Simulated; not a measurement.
## SiO2 (P3_121): Si_i (8-fold void), q = 0

Aim: the structure, spin and electronic states of Si_i (8-fold void) in SiO2 (P3_121) with charge 0. The model is a cell of 72 host atoms with 1 Si put in.

Method: plane-wave PAW DFT, r2SCAN; relaxation and single points of a defect supercell.

### 1. Starting point

The cell holds 73 atoms: 25 Si and 48 O. Its edges and angles: a = 9.842 Å, b = 9.842 Å, c = 10.833 Å, α = 90.0°, β = 90.0°, γ = 120.0°. It derives from SiO2 (space group P3_121). Nearest the centre at fractional (1.000, 0.173, 0.083): Si73 at 0.00 Å, O54 at 2.26 Å, O6 at 2.26 Å, O59 at 2.27 Å, O7 at 2.27 Å, O13 at 2.39 Å, O44 at 2.39 Å, Si1 at 2.47 Å.

Known beforehand: the electronic dielectric constant, (2.49, 2.49, 2.52), and the static one, (4.64, 4.64, 4.86), computed on the host (DFPT, PBEsol, on the r2SCAN cell), and a cell off the functional's own equilibrium shifts the ionic part.

The cell's shortest repeat is 9.8 Å.

### 2. Relaxing the atoms, r2SCAN

Random displacements of about 0.05 Å break the site symmetry at the start, so that the relaxation can reach a distorted minimum if there is one. Forces are taken at one point at (¼, ¼, ¼).

Input file q0.relax/input.yaml:

```yaml
crystal:
  lattice:
    - [9.84220413, 0.0, 0.0]
    - [-4.92110207, 8.52359881, 0.0]
    - [0.0, 0.0, 10.83306953]
  atoms:
    - { symbol: Si, position: [0.26551436, 0.26551436, 0.0] }
    - { symbol: Si, position: [0.0, 0.23448564, 0.33333333] }
    - { symbol: Si, position: [0.23448564, 0.0, 0.16666667] }
    - { symbol: O, position: [0.13451903, 0.2066065, 0.39229212] }
    - { symbol: O, position: [0.2933935, 0.42791253, 0.05895878] }
    - { symbol: O, position: [0.07208747, 0.36548097, 0.22562545] }
    - { symbol: O, position: [0.2066065, 0.13451903, 0.10770788] }
    - { symbol: O, position: [0.36548097, 0.07208747, 0.27437455] }
    - { symbol: O, position: [0.42791253, 0.2933935, 0.44104122] }
    - { symbol: Si, position: [0.26551436, 0.26551436, 0.5] }
    - { symbol: Si, position: [0.0, 0.23448564, 0.83333333] }
    - { symbol: Si, position: [0.23448564, 0.0, 0.66666667] }
    - { symbol: O, position: [0.13451903, 0.2066065, 0.89229212] }
    - { symbol: O, position: [0.2933935, 0.42791253, 0.55895878] }
    - { symbol: O, position: [0.07208747, 0.36548097, 0.72562545] }
    - { symbol: O, position: [0.2066065, 0.13451903, 0.60770788] }
    - { symbol: O, position: [0.36548097, 0.07208747, 0.77437455] }
    - { symbol: O, position: [0.42791253, 0.2933935, 0.94104122] }
    - { symbol: Si, position: [0.26551436, 0.76551436, 0.0] }
    - { symbol: Si, position: [0.0, 0.73448564, 0.33333333] }
    - { symbol: Si, position: [0.23448564, 0.5, 0.16666667] }
    - { symbol: O, position: [0.13451903, 0.7066065, 0.39229212] }
    - { symbol: O, position: [0.2933935, 0.92791253, 0.05895878] }
    - { symbol: O, position: [0.07208747, 0.86548097, 0.22562545] }
    - { symbol: O, position: [0.2066065, 0.63451903, 0.10770788] }
    - { symbol: O, position: [0.36548097, 0.57208747, 0.27437455] }
    - { symbol: O, position: [0.42791253, 0.7933935, 0.44104122] }
    - { symbol: Si, position: [0.26551436, 0.76551436, 0.5] }
    - { symbol: Si, position: [0.0, 0.73448564, 0.83333333] }
    - { symbol: Si, position: [0.23448564, 0.5, 0.66666667] }
    - { symbol: O, position: [0.13451903, 0.7066065, 0.89229212] }
    - { symbol: O, position: [0.2933935, 0.92791253, 0.55895878] }
    - { symbol: O, position: [0.07208747, 0.86548097, 0.72562545] }
    - { symbol: O, position: [0.2066065, 0.63451903, 0.60770788] }
    - { symbol: O, position: [0.36548097, 0.57208747, 0.77437455] }
    - { symbol: O, position: [0.42791253, 0.7933935, 0.94104122] }
    - { symbol: Si, position: [0.76551436, 0.26551436, 0.0] }
    - { symbol: Si, position: [0.5, 0.23448564, 0.33333333] }
    - { symbol: Si, position: [0.73448564, 0.0, 0.16666667] }
    - { symbol: O, position: [0.63451903, 0.2066065, 0.39229212] }
    - { symbol: O, position: [0.7933935, 0.42791253, 0.05895878] }
    - { symbol: O, position: [0.57208747, 0.36548097, 0.22562545] }
    - { symbol: O, position: [0.7066065, 0.13451903, 0.10770788] }
    - { symbol: O, position: [0.86548097, 0.07208747, 0.27437455] }
    - { symbol: O, position: [0.92791253, 0.2933935, 0.44104122] }
    - { symbol: Si, position: [0.76551436, 0.26551436, 0.5] }
    - { symbol: Si, position: [0.5, 0.23448564, 0.83333333] }
    - { symbol: Si, position: [0.73448564, 0.0, 0.66666667] }
    - { symbol: O, position: [0.63451903, 0.2066065, 0.89229212] }
    - { symbol: O, position: [0.7933935, 0.42791253, 0.55895878] }
    - { symbol: O, position: [0.57208747, 0.36548097, 0.72562545] }
    - { symbol: O, position: [0.7066065, 0.13451903, 0.60770788] }
    - { symbol: O, position: [0.86548097, 0.07208747, 0.77437455] }
    - { symbol: O, position: [0.92791253, 0.2933935, 0.94104122] }
    - { symbol: Si, position: [0.76551436, 0.76551436, 0.0] }
    - { symbol: Si, position: [0.5, 0.73448564, 0.33333333] }
    - { symbol: Si, position: [0.73448564, 0.5, 0.16666667] }
    - { symbol: O, position: [0.63451903, 0.7066065, 0.39229212] }
    - { symbol: O, position: [0.7933935, 0.92791253, 0.05895878] }
    - { symbol: O, position: [0.57208747, 0.86548097, 0.22562545] }
    - { symbol: O, position: [0.7066065, 0.63451903, 0.10770788] }
    - { symbol: O, position: [0.86548097, 0.57208747, 0.27437455] }
    - { symbol: O, position: [0.92791253, 0.7933935, 0.44104122] }
    - { symbol: Si, position: [0.76551436, 0.76551436, 0.5] }
    - { symbol: Si, position: [0.5, 0.73448564, 0.83333333] }
    - { symbol: Si, position: [0.73448564, 0.5, 0.66666667] }
    - { symbol: O, position: [0.63451903, 0.7066065, 0.89229212] }
    - { symbol: O, position: [0.7933935, 0.92791253, 0.55895878] }
    - { symbol: O, position: [0.57208747, 0.86548097, 0.72562545] }
    - { symbol: O, position: [0.7066065, 0.63451903, 0.60770788] }
    - { symbol: O, position: [0.86548097, 0.57208747, 0.77437455] }
    - { symbol: O, position: [0.92791253, 0.7933935, 0.94104122] }
    - { symbol: Si, position: [1.0, 0.173454, 0.083333] }
  host:
    repeats: [2, 2, 2]
    atoms:
      - { symbol: Si, position: [0.53102872, 0.53102872, 0.0] }
      - { symbol: Si, position: [0.0, 0.46897128, 0.66666667] }
      # ... 7 more atoms of the perfect host
basis:
  ecutwfc: 500
  xc_grid: 2
hamiltonian:
  xc: r2scan
  pseudopotentials: { kind: paw, paw: { folder: soft_1 } }
kpoints:
  mp_grid: { grid: [1, 1, 1], shift: [0.25, 0.25, 0.25] }
scf:
  occupations: { method: fixed }
  max_iter: 80
output:
  forces: true
  charged_corrections:
    epsilon: [2.49, 2.49, 2.52]
    static_epsilon: [4.64, 4.64, 4.86]
    defect_position: [1.0, 0.173454, 0.083333]
relax:
  f_tol: 0.02
  max_steps: 80
  random_displacement: { amplitude: 0.05, seed: 8025 }
checkpoint:
  write: "../q0.relax.run"
  compress: false
  write_wavefunctions: true
  write_every: 100000
```

Run with:

```
dft run input.yaml --threads 8 --pin off --max-ram 22609MiB --backend cpu --events-out ev --progress --plain --runs-dir out
```

Numbers of over 12 decimals in the logs are rounded to 6 here.

Log:

```text
[... repeated set-up lines and file paths are left out, and long positions are rounded to six places ...]
Engine: dft, aarch64-unknown-linux-gnu
Pseudopotentials: kind: paw
Pseudopotential: Si, paw, valence charge 4, recommended cutoff 500 eV (meta_gga), soft_1/Si.paw
Pseudopotential: O, paw, valence charge 6, recommended cutoff 500 eV (meta_gga), soft_1/O.paw
Functional definition: r2SCAN
  parameter k0 = 0.174
  parameter k1 = 0.065
  parameter a1 = 4.9479
  exchange = r2scan_x(k0 = k0, k1 = k1, a1 = a1)
  correlation = r2scan_c
Crystal: 73 atoms, lattice volume = 908.797 Å³
Basis set: ecut = 500 eV, 23025 PW (Γ), exchange–correlation on 144×144×160 points (8 copies of the dense FFT grid, shifted against one another)
Bands: 267, of which v1, the nominal top of the filled ones, is band 194 counted from 1 (193 counted from 0)
Symmetry: 1 space group operations
k-points: 1
Non-local potential: Si, projectors of the file, l = 0: 2, l = 1: 2, l = 2: 1
Non-local potential: O, projectors of the file, l = 0: 2, l = 1: 2, l = 2: 1
PAW form: soft (Blöchl's): semilocal exchange-correlation on the pseudo side does not see the compensation charge
PAW frozen core: Si, regenerated for the run's functional (the file was generated under x = pbe(κ = 0.804, μ = 0.219515), c = pbe(β = 0.066725))
PAW frozen core: O, regenerated for the run's functional (the file was generated under x = pbe(κ = 0.804, μ = 0.219515), c = pbe(β = 0.066725))
PAW one-centre angular grid: Si, 302 points (default); XC on 160 Gauss nodes
PAW one-centre angular grid: O, 302 points (default); XC on 160 Gauss nodes
Initial density: superposition of atomic densities (chi_scale 0.1, normalization cell, long waves kept (reshape's long-wave potential 0.30 eV rms))
Initial wavefunctions: pseudopotential atomic-orbital guess
Functional: x = r2scan, c = r2scan; τ floored in thin density (d = 2e-4 eV/Å³)
SCF iter   1: F=—  HF=-43377.692407 eV  |F-HF|=—  |Δ(HF+E_count)|=         —  Δρ=1.30e-1  dr2=1.44e2  dr2_τ=1.65e1  ethr=3.10e-3  ⟨swp⟩=5.0  Hψ=874  notcnv=0  defer=71
preconditioner: auto → Resta (q_TF=auto, 2.367 Å⁻¹)  ε∞=2.9  [insulator: Δε(μ)=1.276 eV  Ē_g=15.138 eV  n_scr=212 (ndim 8)  ℏωp=21.0 eV  f_vac=0.004  ε∞_Penn≈2.9]
SCF iter   2: F=—  HF=-43344.531834 eV  |F-HF|=—  |Δ(HF+E_count)|=    3.32e1  Δρ=4.43e-2  dr2=1.09e1  dr2_τ=2.76e0  ethr=3.10e-3  ⟨swp⟩=4.0  Hψ=624  notcnv=0  defer=71
SCF iter   3: F=—  HF=-43347.216639 eV  |F-HF|=—  |Δ(HF+E_count)|=    2.68e0  Δρ=2.13e-2  dr2=2.43e0  dr2_τ=1.65e-1  ethr=2.81e-3  ⟨swp⟩=3.0  Hψ=209  notcnv=0  defer=71
SCF iter   4: F=—  HF=-43347.651208 eV  |F-HF|=—  |Δ(HF+E_count)|=   4.35e-1  Δρ=2.65e-3  dr2=4.89e-2  dr2_τ=6.52e-3  ethr=6.27e-4  ⟨swp⟩=4.0  Hψ=477  notcnv=0  defer=71
SCF iter   5: F=—  HF=-43347.672597 eV  |F-HF|=—  |Δ(HF+E_count)|=   2.14e-2  Δρ=1.52e-3  dr2=1.84e-2  dr2_τ=1.88e-3  ethr=1.26e-5  ⟨swp⟩=3.0  Hψ=398  notcnv=0  defer=71
SCF iter   6: F=—  HF=-43347.669942 eV  |F-HF|=—  |Δ(HF+E_count)|=   2.65e-3  Δρ=4.13e-4  dr2=1.38e-3  dr2_τ=1.22e-4  ethr=4.73e-6  ⟨swp⟩=3.0  Hψ=359  notcnv=0  defer=71
SCF iter   7: F=—  HF=-43347.671612 eV  |F-HF|=—  |Δ(HF+E_count)|=   1.67e-3  Δρ=1.73e-4  dr2=4.36e-4  dr2_τ=1.66e-5  ethr=3.56e-7  ⟨swp⟩=2.0  Hψ=413  notcnv=0  defer=71
SCF iter   8: F=—  HF=-43347.671586 eV  |F-HF|=—  |Δ(HF+E_count)|=   2.54e-5  Δρ=5.53e-5  dr2=2.32e-5  dr2_τ=2.72e-6  ethr=1.12e-7  ⟨swp⟩=2.0  Hψ=365  notcnv=0  defer=71
SCF iter   9: F=-43347.671591 eV  HF=-43347.671591 eV  |F-HF|=8.35e-8  |Δ(HF+E_count)|=   4.44e-6  Δρ=1.82e-5  dr2=3.00e-6  dr2_τ=3.15e-7  ethr=2.58e-9  ⟨swp⟩=5.0  Hψ=855  notcnv=0
SCF 1 converged in 9 iterations: F = -43347.671591 eV  dr2 = 3.00e-6
  greatest PAW one-centre occupation: 0.880 electrons in one spin orbital (limit 2), on the O atom at site 43 (counted from 0), in its partial waves of l = 0
relax step   1: F+E_penalty+E_count = -43347.67159074 eV  Δ(F+E_penalty+E_count) = +0.000e0 eV  max|allowed force component| = 5.234e0 eV/Å  Δτ_max = 0.0000 Å  (9 SCF iters, dr2 threshold 1.00e-5 eV, accepted)
[... the SCF cycles and remarks between the steps are left out from here to the last step ...]
relax step   2: F+E_penalty+E_count = -43351.12001222 eV  Δ(F+E_penalty+E_count) = -3.448e0 eV  max|allowed force component| = 3.659e0 eV/Å  Δτ_max = 0.1153 Å  (6 SCF iters, dr2 threshold 1.00e-4 eV, accepted)
relax step   3: F+E_penalty+E_count = -43353.96860686 eV  Δ(F+E_penalty+E_count) = -2.849e0 eV  max|allowed force component| = 1.305e0 eV/Å  Δτ_max = 0.2000 Å  (6 SCF iters, dr2 threshold 1.00e-4 eV, accepted)
relax step   4: F+E_penalty+E_count = -43354.61882375 eV  Δ(F+E_penalty+E_count) = -6.502e-1 eV  max|allowed force component| = 1.112e0 eV/Å  Δτ_max = 0.2000 Å  (6 SCF iters, dr2 threshold 1.00e-4 eV, accepted)
relax step   5: F+E_penalty+E_count = -43354.79308660 eV  Δ(F+E_penalty+E_count) = -1.743e-1 eV  max|allowed force component| = 4.266e-1 eV/Å  Δτ_max = 0.0651 Å  (6 SCF iters, dr2 threshold 1.00e-4 eV, accepted)
relax step   6: F+E_penalty+E_count = -43354.72753350 eV  Δ(F+E_penalty+E_count) = +6.555e-2 eV  max|allowed force component| = 1.031e0 eV/Å  Δτ_max = 0.2000 Å  (7 SCF iters, dr2 threshold 2.68e-5 eV, rejected (line search))
relax step   7: F+E_penalty+E_count = -43354.89084361 eV  Δ(F+E_penalty+E_count) = -9.776e-2 eV  max|allowed force component| = 3.718e-1 eV/Å  Δτ_max = 0.1000 Å  (9 SCF iters, accepted)
relax step   8: F+E_penalty+E_count = -43354.87120094 eV  Δ(F+E_penalty+E_count) = +1.964e-2 eV  max|allowed force component| = 6.266e-1 eV/Å  Δτ_max = 0.1000 Å  (7 SCF iters, dr2 threshold 2.03e-5 eV, rejected (line search))
relax step   9: F+E_penalty+E_count = -43354.93819674 eV  Δ(F+E_penalty+E_count) = -4.735e-2 eV  max|allowed force component| = 1.320e-1 eV/Å  Δτ_max = 0.0500 Å  (8 SCF iters, accepted)
relax step  10: F+E_penalty+E_count = -43354.94355534 eV  Δ(F+E_penalty+E_count) = -5.359e-3 eV  max|allowed force component| = 8.340e-2 eV/Å  Δτ_max = 0.0500 Å  (7 SCF iters, dr2 threshold 2.20e-6 eV, accepted)
relax step  11: F+E_penalty+E_count = -43354.94556397 eV  Δ(F+E_penalty+E_count) = -2.009e-3 eV  max|allowed force component| = 9.094e-2 eV/Å  Δτ_max = 0.0175 Å  (7 SCF iters, dr2 threshold 8.77e-7 eV, accepted)
relax step  12: F+E_penalty+E_count = -43354.94690892 eV  Δ(F+E_penalty+E_count) = -1.345e-3 eV  max|allowed force component| = 6.652e-2 eV/Å  Δτ_max = 0.0179 Å  (6 SCF iters, dr2 threshold 3.30e-6 eV, accepted)
relax step  13: F+E_penalty+E_count = -43354.94767108 eV  Δ(F+E_penalty+E_count) = -7.622e-4 eV  max|allowed force component| = 5.410e-2 eV/Å  Δτ_max = 0.0096 Å  (6 SCF iters, dr2 threshold 2.37e-6 eV, accepted)
relax step  14: F+E_penalty+E_count = -43354.94799667 eV  Δ(F+E_penalty+E_count) = -3.256e-4 eV  max|allowed force component| = 1.681e-2 eV/Å  Δτ_max = 0.0124 Å  (6 SCF iters, dr2 threshold 1.57e-6 eV, accepted)
iter 1 solved again at ethr=6.56e-11 eV; its pass at ethr=3.10e-3 eV (dr2=2.55e-7 eV) is discarded
SCF iter   1: F=—  HF=-43354.947997 eV  |F-HF|=—  |Δ(HF+E_count)|=         —  Δρ=5.96e-6  dr2=2.55e-7  dr2_τ=2.15e-8  ethr=6.56e-11  ⟨swp⟩=1.0  Hψ=608  notcnv=0  defer=68
SCF iter   2: F=-43354.947997 eV  HF=-43354.947997 eV  |F-HF|=1.93e-8  |Δ(HF+E_count)|=   4.37e-8  Δρ=2.51e-6  dr2=5.05e-8  dr2_τ=2.04e-9  ethr=2.58e-11  ⟨swp⟩=3.0  Hψ=922  notcnv=0
SCF 15 converged in 2 iterations: F = -43354.947997 eV  dr2 = 5.05e-8
relax step  15: F+E_penalty+E_count = -43354.94799674 eV  Δ(F+E_penalty+E_count) = -6.517e-8 eV  max|allowed force component| = 1.680e-2 eV/Å  Δτ_max = 0.0000 Å  (2 SCF iters, accepted)
NSCF: frozen V_eff on 1 k-points
the band table was solved once a step of the walk had ended and its energy, with any forces and stress, was formed, with the checks that follow a solve (1447 applications of the Hamiltonian). They found nothing against the state; [...]
iter 1 solved again at ethr=1.30e-11 eV; its pass at ethr=3.10e-3 eV (dr2=5.04e-8 eV) is discarded
SCF iter   1: F=—  HF=-43354.947997 eV  |F-HF|=—  |Δ(HF+E_count)|=         —  Δρ=2.51e-6  dr2=5.04e-8  dr2_τ=2.04e-9  ethr=1.30e-11  ⟨swp⟩=1.0  Hψ=745  notcnv=0
SCF iter   2: F=-43354.947997 eV  HF=-43354.947997 eV  |F-HF|=1.86e-9  |Δ(HF+E_count)|=   9.21e-9  Δρ=1.17e-6  dr2=1.38e-8  dr2_τ=2.50e-10  ethr=1.30e-11  ⟨swp⟩=3.0  Hψ=624  notcnv=0
SCF 16 converged in 2 iterations: F = -43354.947997 eV  dr2 = 1.38e-8
NSCF: frozen V_eff on 1 k-points
the band table was solved once a step of the walk had ended and its energy, with any forces and stress, was formed, with the checks that follow a solve (932 applications of the Hamiltonian). They found nothing against the state; [...]
SCF converged after 2 iterations
Free energy (F): -43354.947997 eV
Harris-Foulkes:  -43354.947997 eV  (|F-HF|=1.86e-9)
Internal energy: -43354.947997 eV  (E = F + TS)
E sigma→0 (E₀):  -43354.947997 eV
Fermi energy:    5.465176 eV
--- Per-component energies (eV) ---
  E_band       = -1840.118097
  E_kinetic    = 9446.826239
  E_local      = -23259.913226  (includes V_loc(G=0)·N_el)
  E_nonlocal   = 3012.568806
  E_hartree    = 8558.202859
  E_xc         = -4777.495000
  E_vxc        = -6278.078642  (∫ρ·V_xc dr)
  E_paw        = -20920.245656  (= ΣΔE_a)
  E_vpaw       = -2268.679242  (= ΣTr[D̂ρ^β])
  E_aug_tail   = 0.013554  (compensation charges beyond the density's cutoff)
  E_vtau       = 390.738934  (kinetic-family band-sum trace: ∫τ·v_τ [+ j·A + Jᵃ·Aᵃ] dr)
  E_ewald      = -15411.461572
  E_core_change = -3.444001  (= ΣΔE_core)
  E_smearing   = -0.000000  (= −TS)
  E_closure    = 0.000000  (closes the sum)
  Σ components = -43354.947997   (vs F -43354.947997, Δ=0.00e0)
--- Forces (eV/Å), atoms counted from 1 ---
  atom   1  Si     0.01599036     0.00454719    -0.00660534
  atom   2  Si    -0.00032489     0.00292889    -0.00054263
  [... 2 atoms left out ...]
  atom   5  O     -0.00099784    -0.00222731    -0.00473509
  atom   6  O      0.00038020    -0.00327663    -0.00782791
  atom   7  O     -0.00250199    -0.00595672     0.00694823
  [... 5 atoms left out ...]
  atom  13  O     -0.00074394    -0.00167152     0.00433790
  [... 25 atoms left out ...]
  atom  39  Si     0.00276698    -0.01681498     0.00726656
  [... 4 atoms left out ...]
  atom  44  O      0.00018573    -0.00013797    -0.01282791
  [... 9 atoms left out ...]
  atom  54  O      0.00180758     0.00159739     0.01061818
  [... 4 atoms left out ...]
  atom  59  O     -0.00658463     0.01070783     0.00181461
  [... 13 atoms left out ...]
  atom  73  Si    -0.00393892     0.01641848    -0.00129852
  max |Σ_I F_I| component: 1.80e-3 eV/Å
--- Band table (eV) ---
  k-point 0: bands = ["-18.3602", "-18.2093", "-17.8395", "-17.7792", [... 259 left out ...] "15.0648", "15.1350", "15.2181", "15.2351"]
--- Relaxed structure (15 steps of the walk, 13 accepted, 0 SCFs on fresh bases) ---
  F+E_penalty+E_count = -43354.94799674 eV   max|allowed force component| = 1.680e-2 eV/Å
  atoms:
    - { symbol: Si, position: [0.253245, 0.265653, 0.003867] }
    - { symbol: Si, position: [-0.011147, 0.230683, 0.345302] }
    [... 2 atoms left out ...]
    - { symbol: O, position: [0.330327, 0.441958, 0.072051] }
    - { symbol: O, position: [0.074092, 0.347128, 0.216648] }
    - { symbol: O, position: [0.234157, 0.133030, 0.107299] }
    [... 5 atoms left out ...]
    - { symbol: O, position: [0.164258, 0.236600, 0.863049] }
    [... 25 atoms left out ...]
    - { symbol: Si, position: [0.746132, 0.011996, 0.162817] }
    [... 4 atoms left out ...]
    - { symbol: O, position: [0.835017, 0.071892, 0.303576] }
    [... 9 atoms left out ...]
    - { symbol: O, position: [0.925408, 0.272890, 0.950161] }
    [... 4 atoms left out ...]
    - { symbol: O, position: [0.765382, 0.898746, 0.059283] }
    [... 13 atoms left out ...]
    - { symbol: Si, position: [0.999803, 0.198811, 0.083369] }
```

It took 4.2 min on 8 threads of Arm Neoverse V2, shared host; peak memory 2.1 GiB.

Step by step:

| step | energy less that of the first step (eV) | largest force component (eV/Å) |
| --- | --- | --- |
| 1 | 0.0000 | 5.2344 |
| 2 | -3.4484 | 3.6592 |
| 3 | -6.2970 | 1.3053 |
| 4 | -6.9472 | 1.1119 |
| 5 | -7.1215 | 0.4266 |
| 6 | -7.0559 | 1.0311 |
| 7 | -7.2193 | 0.3718 |
| 8 | -7.1996 | 0.6266 |
| 9 | -7.2666 | 0.1320 |
| 10 | -7.2720 | 0.0834 |
| 11 | -7.2740 | 0.0909 |
| 12 | -7.2753 | 0.0665 |
| 13 | -7.2761 | 0.0541 |
| 14 | -7.2764 | 0.0168 |
| 15 | -7.2764 | 0.0168 |

Relaxation steps 6, 8 were tried and not accepted.

The atoms that moved most (Å, from the sites as typed, ahead of the random displacement, the mean shift of all atoms taken out):

| atom | dx | dy | dz | length |
| --- | --- | --- | --- | --- |
| O13 | 0.147 | 0.256 | -0.317 | 0.433 |
| O44 | -0.297 | -0.002 | 0.316 | 0.433 |
| O5 | 0.297 | 0.120 | 0.141 | 0.350 |
| O43 | -0.252 | -0.196 | -0.140 | 0.348 |
| O7 | 0.281 | -0.013 | -0.005 | 0.281 |
| O59 | -0.130 | -0.248 | 0.003 | 0.280 |
| Si73 | -0.125 | 0.216 | 0.000 | 0.250 |
| O15 | -0.187 | 0.134 | -0.024 | 0.231 |

The largest force component ends at 0.0168 eV/Å, within the tolerance of 0.02 eV/Å. The energy fell by 7.28 eV, counted from the randomly displaced start.

Neighbours of Si73 at the end:

| atom | distance (Å) |
| --- | --- |
| O6 | 1.919 |
| O54 | 1.919 |
| Si1 | 2.399 |
| Si39 | 2.401 |
| O59 | 2.702 |
| O7 | 2.702 |
| O13 | 2.802 |
| O44 | 2.803 |
| Si2 | 2.863 |

(Continued in part 2 of 2.)

[Logs are printed without paths, hosts, clocks, repeated set-up lines and the standing remarks that a program may print on its own settings, such as how far it seeks lower states.]

[Hosts, paths, dates, database ids (printed as entryN), source tags and the programs' standing remarks are cut or masked in the printed files.]

[A defect's name tells the site on which it was built; relaxed atoms can leave that site.]

[For some hosts the program warned that the k-mesh of the response run may be too coarse for force constants and the static dielectric constant; such warnings are not shown here.]
